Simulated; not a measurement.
# Angle-resolved view of bilayer SnO, part 2 of 3

How far below the vacuum do the levels of bilayer SnO lie, and where along the normal do they sit?

DFT, PBEsol, plane-wave PAW, default files, scalar-relativistic (the session's first sound run).

So far, ionisation potential, upper face (eV): step 2 (relaxation) 4.53.

## (3) Layer-resolved bands, DOS and potential

The main run: bands along the zone's path, each state's share in the top and middle regions, the DOS and the planar potential.

Contents of input.yaml:

```yaml
crystal:
  lattice:
    - [3.7986313322, 0.0, 0.0]
    - [0.507972433, 3.7645137808, 0.0]
    - [0.0, 0.0, 23.29552]
  atoms:
    - { symbol: Sn, position: [-0.0004640754, -0.0004640754, 0.6504677511] }
    - { symbol: O, position: [-0.0003435047, 0.4995995869, 0.6006329391] }
    - { symbol: O, position: [0.4995995869, -0.0003435047, 0.6006329391] }
    - { symbol: Sn, position: [0.4996935661, 0.4996935661, 0.5507920795] }
    - { symbol: Sn, position: [0.0003349876, 0.0003349876, 0.4506436256] }
    - { symbol: O, position: [1.0003909114, 0.5003467202, 0.4007977303] }
    - { symbol: O, position: [0.5003467202, 1.0003909114, 0.4007977303] }
    - { symbol: Sn, position: [0.5004418076, 0.5004418076, 0.350963345] }
kpoints:
  mp_grid: { grid: [8, 8, 1] }
scf:
  occupations: { method: fermi_dirac, width: 0.02 }
  n_extra_bands: 10
hamiltonian:
  xc: pbesol
  pseudopotentials: { kind: paw }
output:
  forces: true
  write_potential: true
  volumetric_format: []
  efg: { contact_densities: true }
  dos:
    projected: true
    de: 0.05
    e_range: [-30, 12]
    method: { smearing: { sigma: 0.12, scheme: gaussian } }
  eigenstates:
    kpoints:
      - [0.5, 0.0, 0.0]
      - [0.45833333, 0.0, 0.0]
      - [0.41666667, 0.0, 0.0]
      - [0.375, 0.0, 0.0]
      - [0.33333333, 0.0, 0.0]
      - [0.29166667, 0.0, 0.0]
      # [... 38 more points ...]
      - [0.05555556, -0.05555556, 0.0]
      - [0.02777778, -0.02777778, 0.0]
    e_range: [-8.0, 6.0]
    unfold:
      supercell_matrix: [[1, 0, 0], [0, 1, 0], [0, 0, 1]]
      layers:
        axis: 3
        edges: [0.179256, 0.424474, 0.42596, 0.575471, 0.575713, 0.822174]
```

Started as:

```console
dft run input.yaml --threads 4 --pin off --max-ram 10240MiB --backend cpu --events-out ev --progress --plain --runs-dir out
```

Numbers of over 12 decimals in the logs are rounded to 6 here.

The program printed:

```text
[...]
Sn: output.efg is read without spin–orbit coupling, which moves field gradients at and beside such atoms by some per cent and up to a factor of two; PAW files take it under magnetization.noncollinear and magnetization.spin_orbit
[...]
Crystal: 8 atoms, lattice volume = 333.126 Å³
Basis set: ecut = 420 eV, 6569 PW (Γ), exchange–correlation on 54×54×320 points (8 copies of the dense FFT grid, shifted against one another)
Bands: 50, of which v1, the nominal top of the filled ones, is band 40 counted from 1 (39 counted from 0)
Symmetry: 2 space group operations
[...]
k-points: 21 of 64 (time reversal used)
[...]
SCF iter   1: F=—  HF=-26041.916746 eV  |F-HF|=—  |Δ(HF+E_count)|=         —  Δρ=9.20e-3  dr2=2.33e-1  ethr=1.77e-3  ⟨swp⟩=7.7  Hψ=4559  notcnv=0  defer=5
[...]
SCF iter   9: F=-26041.864329 eV  HF=-26041.864329 eV  |F-HF|=5.06e-9  |Δ(HF+E_count)|=   3.87e-8  Δρ=1.28e-6  dr2=8.85e-9  ethr=1.25e-10  ⟨swp⟩=10.0  Hψ=7880  notcnv=0
SCF 1 converged in 9 iterations: F = -26041.864329 eV  dr2 = 8.85e-9
[...]
NSCF: frozen V_eff on 46 k-points
[...]
SCF converged after 9 iterations
Free energy (F): -26041.864329 eV
[...]
Internal energy: -26041.864329 eV  (E = F + TS)
E sigma→0 (E₀):  -26041.864329 eV
Fermi energy:    1.777348 eV
[...]
--- Forces (eV/Å), atoms counted from 1 ---
  atom   1  Sn     0.00136062     0.00118935     0.07790260
  atom   2  O     -0.00050929     0.00120182     0.01136083
  atom   3  O      0.00112292    -0.00066543     0.01136083
  atom   4  Sn    -0.00085906    -0.00075093     0.03144742
  atom   5  Sn     0.00034121     0.00029826    -0.03327850
  atom   6  O     -0.00090593     0.00060598    -0.01052317
  atom   7  O      0.00047939    -0.00097883    -0.01052317
  atom   8  Sn    -0.00102971    -0.00090009    -0.07774590
  max |Σ_I F_I| component: 9.42e-7 eV/Å
--- PAW observables at the nuclei: V_zz in 10²¹ V/m², potentials from the cell's mean, atoms counted from 1 ---
  atom   1  Sn V_zz =   -18.302893   η = 0.3080   by run symmetry: allowed
            electrostatic potential = -8163.525199 V   contact ρ = 1234645.827356 e/Å³
  atom   2  O  V_zz =    -4.599804   η = 0.7235   by run symmetry: allowed
            electrostatic potential = -615.789670 V   contact ρ = 2145.766689 e/Å³
  atom   3  O  V_zz =    -4.599804   η = 0.7235   by run symmetry: allowed
            electrostatic potential = -615.789670 V   contact ρ = 2145.766689 e/Å³
  atom   4  Sn V_zz =   -16.479420   η = 0.1898   by run symmetry: allowed
            electrostatic potential = -8163.486666 V   contact ρ = 1234632.121256 e/Å³
  atom   5  Sn V_zz =   -16.480811   η = 0.1898   by run symmetry: allowed
            electrostatic potential = -8163.486457 V   contact ρ = 1234632.120855 e/Å³
  atom   6  O  V_zz =    -4.600422   η = 0.7230   by run symmetry: allowed
            electrostatic potential = -615.789338 V   contact ρ = 2145.766839 e/Å³
  atom   7  O  V_zz =    -4.600422   η = 0.7230   by run symmetry: allowed
            electrostatic potential = -615.789338 V   contact ρ = 2145.766839 e/Å³
  atom   8  Sn V_zz =   -18.303224   η = 0.3080   by run symmetry: allowed
            electrostatic potential = -8163.525373 V   contact ρ = 1234645.824236 e/Å³
--- Band table (eV; the first three rows and the last of 21) ---
  k-point 0: bands = [... 36 lower, -0.3507, -0.3330, 0.0447, 1.3840, 3.3649, 3.5207, 3.5970, 4.5159, ... 6 higher]
  k-point 1: bands = [... 36 lower, -0.5787, -0.4462, 0.1019, 1.4360, 3.4965, 3.9211, 3.9703, 4.1443, ... 6 higher]
  k-point 2: bands = [... 36 lower, -1.0611, -0.4804, 0.1787, 1.0592, 3.4419, 4.5072, 4.5381, 4.8754, ... 6 higher]
  k-point 20: bands = [... 36 lower, -0.0280, -0.0121, 0.0880, 0.0888, 2.0808, 2.3271, 4.1753, 4.3029, ... 6 higher]
```

It took 37 s on 4 threads of Arm Neoverse V1, shared host; peak memory 1 GiB.

In the SCF lines HF is the Harris–Foulkes energy and dr2 the Hartree energy of the density residual, in eV; the loop may stop once dr2 is under the threshold and the program's other checks hold. Hψ counts applications of the Hamiltonian.

This step gave:

```
free energy                                    : -26041.8643 eV
Fermi energy                                   : 1.777 eV
gap on the k-mesh                              : 0.6397 eV
zero of energy                                 : valence-band maximum
share of occupied states in no projected shell : 0.0033 of the occupied states in the window
ionisation potential, upper face               : 4.483 eV
ionisation potential, lower face               : 4.483 eV
```

A(k,E), total over k along the path and E. Zero: valence-band maximum.

Ten even steps from '_' (0.09 eV⁻¹) to '@' (5.43 eV⁻¹), each cell a mean:
```
====--::--**********%%**==--::::::::::::--::::--==**++++++**
..::++==++====++==::::==****==::::::::::::==**##++::..--==++
--::::++==::::::::::::==++--====--------======--==++==--::..
::::--==++--::::::==##++::::..::--------::......::**##--::::
::----::..==++----++==--==----::::::::::::::..--==..::++++--
--::....::::--====::______::--..________..--++==::::::::--++
____________________________..--::......--::..______________
________________________________::------..__________________
__________..............__________....________________......
______..::..............::..______________________..........
....--::..................::--::::::::::..::::----::........
==++--::::::--======++++****##%%@@@@@@@@**==--::......::--==
==::..::--==------::::::----------------**==::::::::::--==--
..::::::::........::::........--++++++++**@@%%==::::--::....
__..::--==****++**++--....::--++--::::::::::********++++++++
::==++**++====**==--==++++====..____________..==----==++****
%%**==::....::..::....::==**==--::::::....__..--##==--::....
%%##==::::::..__..::::--::....::--====++++====--::++--....__
--==++####++====++++++::__....::------======--::----++++====
__..--++**########**++==--::::::..________..::--==--==**####
..::--::............--==--::..______________..--::::::......
**==..________________..--..______________..--..____________
```
Columns: k along the path (Å⁻¹) from 0 to 3.19 (not evenly spaced); rows upwards: E (eV) from -7.36 to 4.93.

A(k,E), top over k along the path and E. Zero: valence-band maximum.

Ten even steps from '_' (0.03 eV⁻¹) to '@' (2.14 eV⁻¹), each cell a mean:
```
====::..::========++##**====::::........::..::--++**==--====
__::==------::::::..::==**##==--::::::::::--**##**::..::::::
::..::++==....__......==++--====------========--==++--..____
..::--++**--......::++==::::..::----------::....::++**--....
::--==::..====----++--::::::::::::::::::::::..::::..::++==::
--::........--++==::________....________..::----::....::--++
______________________________....______....________________
________________________________........____________________
__________............________________________________......
______....__........__....________________________..........
....::::..................::::::::::::::..::::::::::........
====--::::--====++++****######%%@@@@@@@@**==::::....::::--==
--....::--====------::----------------==**==..::::::--====--
....::----::..::::::::::......::==++++++**@@%%==::::----::::
__..::--==**********--....::--++--......::::**##******++++**
::==++**++====**++--==++++++==..____________..==----++******
@@**==::....::..::....::++**==--::::::....__..--##==--::....
%%%%++::::::......::::==--....::--============--::**--......
--==**%%%%**++++++****::......::--------====--::--==****++++
__..--++**##%%%%%%##**++--::::::..________..::--++--==**%%%%
..::--::............--==--....______________..--::::::......
**--..________________..--..______________..--..____________
```
Columns: k along the path (Å⁻¹) from 0 to 3.19 (not evenly spaced); rows upwards: E (eV) from -7.36 to 4.93.

A(k,E), middle over k along the path and E. Zero: valence-band maximum.

Values in eV⁻¹, 12 rows by 16 columns, each cell a mean:
```
0.36 0.74 0.58 0.58 0.61 0.30 0.36 0.41 0.46 0.50 0.51 0.52 0.46 0.28 0.29 0.74
0.73 0.50 0.61 0.67 0.89 0.75 0.57 0.39 0.32 0.29 0.32 0.40 0.34 0.69 0.81 0.70
0.23 0.36 0.45 0.71 0.57 0.79 0.93 0.87 0.28 0.22 0.24 0.35 0.73 0.60 0.53 0.64
0.05 0.08 0.18 0.15 0.15 0.09 0.10 0.42 0.90 0.48 0.67 0.77 0.36 0.26 0.27 0.16
0.04 0.06 0.24 0.27 0.24 0.31 0.20 0.09 0.22 0.68 0.46 0.11 0.06 0.10 0.29 0.25
0.13 0.43 0.31 0.16 0.16 0.17 0.39 0.52 0.32 0.23 0.18 0.19 0.36 0.51 0.23 0.16
0.66 0.32 0.23 0.25 0.25 0.24 0.30 0.38 0.61 0.73 0.75 0.46 0.36 0.23 0.21 0.25
0.30 0.27 0.27 0.31 0.32 0.28 0.16 0.34 0.60 0.60 0.62 0.85 0.57 0.33 0.29 0.29
0.27 0.47 0.44 0.38 0.38 0.42 0.60 0.47 0.20 0.19 0.16 0.12 0.28 0.39 0.44 0.44
0.69 0.35 0.24 0.18 0.16 0.24 0.24 0.28 0.47 0.59 0.63 0.56 0.43 0.42 0.25 0.13
0.21 0.46 0.59 0.57 0.57 0.49 0.28 0.33 0.39 0.30 0.29 0.39 0.42 0.40 0.53 0.58
0.51 0.26 0.09 0.06 0.06 0.14 0.32 0.14 0.05 0.03 0.03 0.15 0.37 0.24 0.09 0.06
```
Columns: k along the path (Å⁻¹) from 0 to 3.19 (not evenly spaced); rows upwards: E (eV) from -7.36 to 4.93.

Peaks of A(k,E) at the labelled points: for each region the eleven nearest the zero at most, each over 6 % of that point's highest, and the highest may be left out; weight and spread sum the levels within three half widths or 0.3 eV, so near peaks share levels. Peaks of the spectral function, the first 40 of 113 rows:

```tsv
point	weight on	E (eV)	A (1/eV)	weight near the peak	rms spread of levels (eV)
S	total	-7.28	5.218	4	0.098
S	total	-5.14	4.423	4	0.176
S	total	-4.82	4.873	8	0.368
S	total	-4.3	6.958	6	0.243
S	total	-2.1	3.516	2	0.002
S	total	-1.38	3.485	2	0.001
S	total	2.12	3.331	2	0
S	total	3.34	3.384	2	0.003
S	total	4.86	3.64	2	0
S	top	-7.22	1.977	1.454	0.095
S	top	-5.12	1.723	1.577	0.176
S	top	-4.82	2.006	3.38	0.362
S	top	-4.3	3.1	2.627	0.24
S	top	-2.1	1.023	0.554	0.002
S	top	-1.38	1.46	0.858	0.001
S	top	2.12	1.551	0.947	0
S	top	3.34	0.847	0.48	0.003
S	top	4.86	1.578	0.93	0
S	middle	-5.14	0.979	0.838	0.173
S	middle	-4.84	0.852	1.226	0.363
S	middle	-4.32	0.75	0.733	0.255
S	middle	-2.1	1.467	0.891	0.002
S	middle	-1.38	0.561	0.281	0.001
S	middle	2.14	0.226	0.104	0
S	middle	3.34	1.684	1.037	0.003
Γ	total	-5.74	5.673	5	0.151
Γ	total	-3.66	4.73	5	0.294
Γ	total	-3.1	3.81	4	0.268
Γ	total	-1.78	3.701	3	0.182
Γ	total	-0.06	1.772	1	0
Γ	total	2.08	4.141	3	0.097
Γ	total	3.08	2.004	1	0
Γ	total	4.4	4.033	5	0.313
Γ	top	-5.76	2.35	2.107	0.152
Γ	top	-3.66	2.038	2.091	0.288
Γ	top	-3.12	1.574	1.745	0.267
Γ	top	-1.78	1.709	1.34	0.176
Γ	top	-0.06	0.6	0.332	0
Γ	top	2.08	1.662	1.23	0.097
Γ	top	3.06	0.33	0.128	0
```

The DOS has structure finer than the step of the table below, so its rows give means over 1 eV, whole bins alone (the curve runs from -23.4 to 4.66 eV). Peaks (eV: height): total -21.1: 117; O 2p -5.4: 4.19, -4.9: 3.78, -3.7: 4.69, -3.2: 5.10; Sn 5s -8.4: 1.77, -7.7: 2.14, -7.2: 1.18, -1.3: 2.06; Sn 5p 2.2: 3.42, 2.8: 3.34, 3.8: 3.69, 4.4: 4.51; O 2s -21.5: 2.80, -18.2: 3.49, -17.7: 3.61, -17.3: 2.65.

DOS against E, zero at the valence-band maximum; means over each step; values in states/eV/cell:

```tsv
E (eV)	total	O 2p	Sn 5s	Sn 5p	O 2s	Sn 4d
-22	3.89	0.00285	0.00922	0.0578	0.445	3.37
-21	36.1	0.129	0.0276	0.0804	0.409	35.5
-20	0.507	0.00145	0.0711	0.0746	0.321	0.0371
-19	2.20	0.0157	0.170	0.338	1.39	0.283
-18	3.99	0.0205	0.0774	0.463	2.88	0.536
-17	1.30	0.00311	0.00320	0.0505	1.09	0.156
-16	0	0	0	0	0	0
-15	0	0	0	0	0	0
-14	0	0	0	0	0	0
-13	0	0	0	0	0	0
-12	0	0	0	0	0	0
-11	0	0	0	0	0	0
-10	0.00106	5.4e-4	4.7e-4	5.1e-5	0	0
-9	1.28	0.576	0.587	0.0916	0.0128	0.00421
-8	3.61	1.73	1.66	0.125	0.0737	0.0111
-7	1.83	0.833	0.753	0.109	0.122	0.00472
-6	4.11	2.56	0.526	0.863	0.114	0.0241
-5	4.69	3.42	0.208	0.921	0.0786	0.0254
-4	4.25	3.37	0.139	0.603	0.0678	0.0250
-3	4.19	3.11	0.330	0.628	0.0566	0.0210
-2	4.33	2.52	0.844	0.895	0.0297	0.00848
-1	3.15	1.37	0.842	0.899	0.00791	0.00399
0	0.565	0.211	0.233	0.0976	0.00640	8.6e-4
1	0.429	0.0417	0.0164	0.298	0.0450	8.0e-4
2	3.09	0.404	0.207	2.03	0.254	0.00362
3	4.06	0.608	0.424	2.50	0.212	0.00478
4	4.62	0.720	0.359	2.85	0.113	0.00461
```

Simulated valence spectra by photon energy, shown to 13 eV, since a deeper line would dwarf them at some energies; the 100 % can be that line's tail at the edge; this run's widths, added to any smearing of the DOS itself: Gaussian 0.2 eV, Lorentzian 0.05 eV. Intensity against binding energy, zero at the valence-band maximum; values in % of the maximum within 13 eV:

```tsv
binding energy (eV)	21.2 eV	150 eV	1486.7 eV	5414.7 eV	9251.7 eV
-1.0	0.246	0.254	0.347	0.263	0.251
-0.5	0.439	0.462	0.631	0.561	0.561
0.0	7.60	8.82	13.6	14.9	15.7
0.5	7.74	7.82	14.2	15.4	15.9
1.0	21.6	20.6	32.4	33.4	33.6
1.5	84.9	83.1	85.0	84.3	84.6
2.0	58.9	57.7	49.9	47.4	47.0
2.5	43.1	42.6	27.9	24.0	23.2
3.0	67.2	66.1	32.2	24.4	22.8
3.5	72.6	71.6	25.5	15.2	13.0
4.0	73.6	72.1	25.2	13.9	11.2
4.5	69.9	69.3	31.2	20.6	18.0
5.0	79.5	75.4	31.4	19.0	15.3
5.5	90.1	88.9	54.7	40.9	37.3
6.0	69.5	68.9	47.1	36.3	33.4
6.5	26.1	32.4	36.9	34.3	34.7
7.0	16.5	23.6	29.1	29.0	30.5
7.5	25.6	35.0	44.9	48.2	51.6
8.0	41.2	53.0	68.7	75.7	81.4
8.5	31.2	39.1	58.3	65.5	70.3
9.0	13.0	15.6	20.4	22.5	24.1
9.5	1.08	1.30	1.96	1.83	1.91
10.0	0.278	0.356	0.796	0.493	0.460
10.5	0.181	0.244	0.695	0.346	0.296
11.0	0.134	0.193	0.679	0.287	0.227
11.5	-	0.166	0.700	0.262	0.191
12.0	-	0.151	0.746	0.254	0.173
12.5	-	0.145	0.814	0.258	0.165
```

Maxima picked by a test of local sharpness, so broad peaks and shoulders can be missing; peaks within 0.45 eV of a curve's cut are left out. Valence peaks, by row, the first 40 of 67 rows:

```tsv
photon energy (eV)	binding energy (eV)	height (% of the maximum within 13 eV)	main shell	its share (%)
21.2	7.764	43.54	O 2p	98.05
21.2	7.214	24.33	O 2p	97.45
21.2	5.914	74.12	O 2p	88.46
21.2	5.414	91.8	O 2p	89.7
21.2	4.914	82.44	O 2p	91.28
21.2	4.214	75.59	O 2p	93.82
21.2	3.764	91.4	O 2p	93.29
21.2	3.214	100	O 2p	94.95
21.2	2.714	59.6	O 2p	89.4
21.2	1.414	88.12	O 2p	82.35
21.2	0.3637	9.061	O 2p	82.22
150	21.51	92.78	O 2s	83.21
150	21.11	82.45	Sn 4d	80.06
150	19.26	54.04	O 2s	96.06
150	18.76	76.67	O 2s	96.86
150	18.26	120.5	O 2s	97.96
150	17.76	128	O 2s	98.73
150	7.764	56.88	O 2p	74.58
150	5.414	90.43	O 2p	90.48
150	4.914	78.32	O 2p	95.45
150	4.214	74.61	O 2p	94.43
150	3.764	89.04	O 2p	95.15
150	3.214	100	O 2p	94.34
150	2.714	57.93	O 2p	91.39
150	1.414	85.31	O 2p	84.5
1487	21.11	12689	Sn 4d	99.88
1487	19.61	93.14	O 2s	48.53
1487	19.26	130.2	O 2s	50.74
1487	18.76	177.7	O 2s	53.19
1487	18.26	265.9	O 2s	56.48
1487	17.81	257.1	O 2s	62.38
1487	8.464	60.28	Sn 5s	83.56
1487	7.764	72.9	Sn 5s	83.39
1487	7.214	45	Sn 5s	74.34
1487	6.564	36.96	Sn 5s	60.23
1487	5.614	56.5	Sn 5p	36.48
1487	3.164	37.82	Sn 5p	30.15
1487	2.714	38.28	Sn 5s	41.49
1487	1.364	100	Sn 5s	57.63
5415	21.11	2895	Sn 4d	99.76
```

The planar mean, electrostatic potential oscillates, so the rows of the table below give means over windows of 1 Å about each position, cut where the curve ends. Its maxima inside the range that stand out by 2 % of the span (Å: eV): 8.2: -0.539, 10.5: -0.450, 11.6: 0.747, 12.8: -0.454, 15.1: -0.532. Its minima: 7.7: -1.94, 9.3: -8.41, 11.1: -2.04, 12.2: -1.99, 14.0: -8.41, 15.7: -1.93.

From the valence-band maximum. Planar mean, electrostatic potential against z; means over each step:

```tsv
z (Å)	planar mean, electrostatic potential (eV)
0	4.48
1	4.48
2	4.48
3	4.48
4	4.48
5	4.47
6	4.27
7	1.88
8	-1.26
9	-6.20
10	-3.81
11	-1.17
12	-0.696
13	-1.81
14	-7.37
15	-1.82
16	0.151
17	3.98
18	4.45
19	4.48
20	4.48
21	4.48
22	4.48
23	4.48
```

The intensity has structure finer than the step of the table below, so its rows give means over 1 eV, whole bins alone (the curve runs from -23.4 to 1.46 eV). Peaks (eV: height): O K -7.8: 46.5, -5.4: 90.5, -3.2: 100.0, -1.5: 78.5; O K, E along x -7.9: 49.8, -5.5: 78.6, -3.2: 110, -1.7: 84.8; O K, E along y -8.0: 50.1, -5.5: 77.2, -3.2: 102, -1.7: 105; O K, E along z -7.7: 44.8, -4.7: 129, -1.3: 105.

Shapes are the site's partial DOS without matrix elements, which overweights lines from ligand s bands. Table of intensity by emission energy less the core level's binding energy, zero at the valence-band maximum; means over each step; values in % of the unpolarised maximum:

```tsv
emission energy less the core level's binding energy (eV)	O K	O K, E along x	O K, E along y	O K, E along z
-22	0.327	0.364	0.360	0.258
-21	2.86	3.07	3.02	2.50
-20	0.190	0.221	0.222	0.128
-19	0.457	0.627	0.658	0.0841
-18	0.549	0.731	0.822	0.0939
-17	0.184	0.221	0.239	0.0909
-16	0.111	0.116	0.116	0.102
-15	0.130	0.135	0.133	0.124
-14	0.162	0.168	0.165	0.154
-13	0.212	0.221	0.216	0.200
-12	0.297	0.313	0.304	0.274
-11	0.468	0.507	0.484	0.412
-10	1.12	1.36	1.22	0.791
-9	15.2	19.7	16.0	10.00
-8	40.2	43.3	43.9	33.3
-7	24.5	29.2	29.1	15.0
-6	62.3	62.6	63.9	60.6
-5	82.8	63.4	61.7	123
-4	83.2	78.0	72.5	99.2
-3	75.2	89.3	84.1	52.2
-2	62.2	69.5	84.0	33.1
-1	34.4	24.3	27.9	50.8
0	6.29	3.62	3.79	11.4
```

(Continued in part 3 of 3.)

[Logs are printed without paths, hosts, clocks, repeated set-up lines and the standing remarks that a program may print on its own settings, such as how far it seeks lower states.]

[Hosts, paths, dates, database ids (printed as entryN), source tags and the programs' standing remarks are cut or masked in the printed files.]

[Maps of the electrostatic potential energy from the program leave out the sawtooth potential of an applied field or a dipole correction, so their vacuum need not be flat; work functions include it.]
